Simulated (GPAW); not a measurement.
Computed O K edges (GPAW, LDA (with +U on some cations), excited-electron core hole (neutral cell), supercells with 5.5 to 6.8 Å between holes, Gaussian full width 0.9 eV up to 4 eV, rising linearly to 3.5 eV at 25 eV) of these absorbers are given in random order:
A. LiMoO2 (R-3m): 3 Li at 2.05 Å and 3 Mo at 2.12 Å (distorted octahedral, site symmetry 3m)
B. SrCrO3 (Pm-3m): 2 Cr at 1.95 Å (linear, site symmetry 4/mmm)
C. Ti2MnO4 (Fd-3m): 1 Mn at 2.04 Å and 3 Ti at 2.07 Å (distorted tetrahedral, site symmetry 3m)

Energy from 522.3 eV of photon energy (total-energy differences, less 8.8 eV, the free-atom term for the hole's spin; none where the hole was spin-polarised); mean of 1 over the first 20 eV. In the free atom LDA prices this hole about 4 eV below PBE, which is itself good to a few eV.

| E (eV) | spectrum 1 | spectrum 2 | spectrum 3 |
| --- | --- | --- | --- |
| -2.0 | 0.00 | 0.00 | 0.00 |
| -1.5 | 0.00 | 0.00 | 0.00 |
| -1.0 | 0.00 | 0.00 | 0.00 |
| -0.5 | 0.00 | 0.00 | 0.00 |
| 0.0 | 0.00 | 0.01 | 0.00 |
| 0.5 | 0.00 | 0.00 | 0.00 |
| 1.0 | 0.00 | 0.00 | 0.00 |
| 1.5 | 0.00 | 0.00 | 0.00 |
| 2.0 | 0.00 | 0.00 | 0.00 |
| 2.5 | 0.00 | 0.03 | 0.01 |
| 3.0 | 0.00 | 0.31 | 0.15 |
| 3.5 | 0.07 | 0.92 | 0.45 |
| 4.0 | 0.49 | 1.00 | 0.52 |
| 4.5 | 1.15 | 1.02 | 0.51 |
| 5.0 | 1.45 | 0.94 | 1.18 |
| 5.5 | 1.09 | 0.76 | 2.69 |
| 6.0 | 1.21 | 1.32 | 2.72 |
| 6.5 | 2.00 | 1.89 | 1.47 |
| 7.0 | 2.58 | 2.02 | 0.71 |
| 7.5 | 1.68 | 1.95 | 0.25 |
| 8.0 | 0.71 | 1.80 | 0.08 |
| 8.5 | 0.72 | 1.44 | 0.16 |
| 9.0 | 0.81 | 0.98 | 0.39 |
| 9.5 | 0.91 | 0.64 | 0.72 |
| 10.0 | 0.90 | 0.52 | 1.01 |
| 10.5 | 0.82 | 0.56 | 1.26 |
| 11.0 | 0.91 | 0.67 | 1.56 |
| 11.5 | 1.06 | 0.83 | 1.86 |
| 12.0 | 1.16 | 1.08 | 1.97 |
| 12.5 | 1.38 | 1.38 | 1.88 |
| 13.0 | 1.74 | 1.64 | 1.68 |
| 13.5 | 1.81 | 1.83 | 1.47 |
| 14.0 | 1.51 | 1.95 | 1.32 |
| 14.5 | 1.18 | 2.01 | 1.24 |
| 15.0 | 0.97 | 1.97 | 1.26 |
| 15.5 | 0.82 | 1.77 | 1.35 |
| 16.0 | 0.72 | 1.46 | 1.41 |
| 16.5 | 0.70 | 1.11 | 1.34 |
| 17.0 | 0.74 | 0.80 | 1.14 |
| 17.5 | 0.79 | 0.60 | 0.91 |
| 18.0 | 0.84 | 0.51 | 0.72 |
| 18.5 | 0.88 | 0.51 | 0.59 |
| 19.0 | 0.88 | 0.57 | 0.52 |
| 19.5 | 0.83 | 0.67 | 0.48 |
| 20.0 | 0.77 | 0.78 | 0.47 |
| 20.5 | 0.71 | 0.87 | 0.47 |
| 21.0 | 0.64 | 0.94 | 0.47 |
| 21.5 | 0.57 | 0.98 | 0.46 |
| 22.0 | 0.50 | 0.97 | 0.43 |
| 22.5 | 0.45 | 0.93 | 0.39 |
| 23.0 | 0.42 | 0.85 | 0.36 |
| 23.5 | 0.42 | 0.76 | 0.35 |
| 24.0 | 0.46 | 0.68 | 0.35 |
| 24.5 | 0.52 | 0.61 | 0.38 |
| 25.0 | 0.60 | 0.56 | 0.44 |
| 25.5 | 0.68 | 0.52 | 0.50 |
| 26.0 | 0.75 | 0.49 | 0.57 |
| 26.5 | 0.80 | 0.48 | 0.63 |
| 27.0 | 0.83 | 0.47 | 0.68 |
| 27.5 | 0.85 | 0.49 | 0.72 |
| 28.0 | 0.88 | 0.52 | 0.75 |
| 28.5 | 0.89 | 0.56 | 0.77 |
| 29.0 | 0.91 | 0.60 | 0.79 |
| 29.5 | 0.92 | 0.64 | 0.81 |
| 30.0 | 0.93 | 0.68 | 0.83 |
| 30.5 | 0.95 | 0.72 | 0.85 |
| 31.0 | 0.97 | 0.76 | 0.87 |
| 31.5 | 1.00 | 0.80 | 0.90 |
| 32.0 | 1.06 | 0.84 | 0.95 |

Q: Which spectrum belongs to which crystal?

Spectrum 1 is C (rising edge 526.4 eV, maxima 0.9 eV (1.45), 2.9 eV (2.59) and 9.2 eV (1.84) above its zero). Spectrum 2 is B (rising edge 525.6 eV, maxima 3.8 eV (1.05), 7.0 eV (2.02) and 14.6 eV (2.02) above its zero). Spectrum 3 is A (rising edge 527.0 eV, maxima 2.4 eV (3.04) and 8.6 eV (1.97) above its zero). After the best relative shift (up to 4 eV allowed) the most alike pair, Ti2MnO4 (Fd-3m) and LiMoO2 (R-3m), differs by 37 % r.m.s., the least alike, SrCrO3 (Pm-3m) and LiMoO2 (R-3m), by 49 %. Between 0 and 20 eV on the axis shown, these two part most near 5.6 eV, where LiMoO2 (R-3m) is higher by 2.1. The rising edges span 1.5 eV, lowest for SrCrO3 (Pm-3m).

The hole lies in one spin channel, while the script sums the empty states of both and takes the lower zero; where the two channels are split, this blurs and shifts the curve. The spins start antiferromagnetically in a simple order, which needn't be the measured one; gap and edge can depend on it. Lifetime broadening is put in by hand, and intensities beyond about 20 eV depend on it. Meshes are coarse enough for small ripples in LiMoO2 (R-3m), SrCrO3 (Pm-3m) and Ti2MnO4 (Fd-3m). An odd electron count makes a spin-paired run metallic (right for a metal, not for a magnetic or distorted insulator) in LiMoO2 (R-3m). No gap over 0.35 eV is found on the unit cell's mesh (right for a metal, a fault of the functional for a small-gap or correlated insulator) in LiMoO2 (R-3m), SrCrO3 (Pm-3m) and Ti2MnO4 (Fd-3m). Some cells keep the holes under 6.5 Å apart, so shapes are probably not fully converged. The structures are entries of the Materials Project (computed), used as given.

Measured cost of this study's runs, whether or not they are used above (GPAW, cutoff 500 eV), on shared hosts:

| run | level | formula | atoms | k-mesh | spectrum's k-mesh | empty bands | core hole | hardware | runs | wall time |
| --- | --- | --- | --- | --- | --- | --- | --- | --- | --- | --- |
| SCF | LDA+U, spin-polarised | Ti2MnO4 | 14 | 3×3×3 | – | – | – | 4 MPI ranks of Arm Neoverse V2 | 2 | 45 to 48 s each |
| core-level spectrum | LDA+U, spin-polarised | Ti2MnO4 | 14 | 3×3×3 | 4×4×4 | 129 | XCH | 4 MPI ranks of Arm Neoverse V2 | 1 | 3.6 min |
| SCF | LDA+U, spin-polarised | SrCrO3 | 10 | 5×5×5 | – | – | – | 4 MPI ranks of Arm Neoverse V1 | 1 | 2.1 min |
| SCF | LDA+U, spin-polarised | SrCrO3 | 10 | 4×4×4 | – | – | – | 4 MPI ranks of Arm Neoverse V1 | 1 | 90 s |
| core-level spectrum | LDA+U, spin-polarised | SrCrO3 | 10 | 4×4×4 | 5×5×5 | 83 | XCH | 4 MPI ranks of Arm Neoverse V1 | 1 | 3 min |
| SCF | LDA | LiMoO2 | 4 | 10×10×10 | – | – | – | 4 MPI ranks of Intel Xeon 6975P-C (Granite Rapids) | 1 | 37 s |
| SCF | LDA | LiMoO2 | 28 | 3×3×3 | – | – | – | 4 MPI ranks of Intel Xeon 6975P-C (Granite Rapids) | 1 | 71 s |
| core-level spectrum | LDA | LiMoO2 | 28 | 3×3×3 | 4×4×4 | 186 | XCH | 4 MPI ranks of Intel Xeon 6975P-C (Granite Rapids) | 1 | 5.2 min |

[Hosts, paths, dates, database ids (printed as entryN), source tags and the programs' standing remarks are cut or masked in the printed files.]
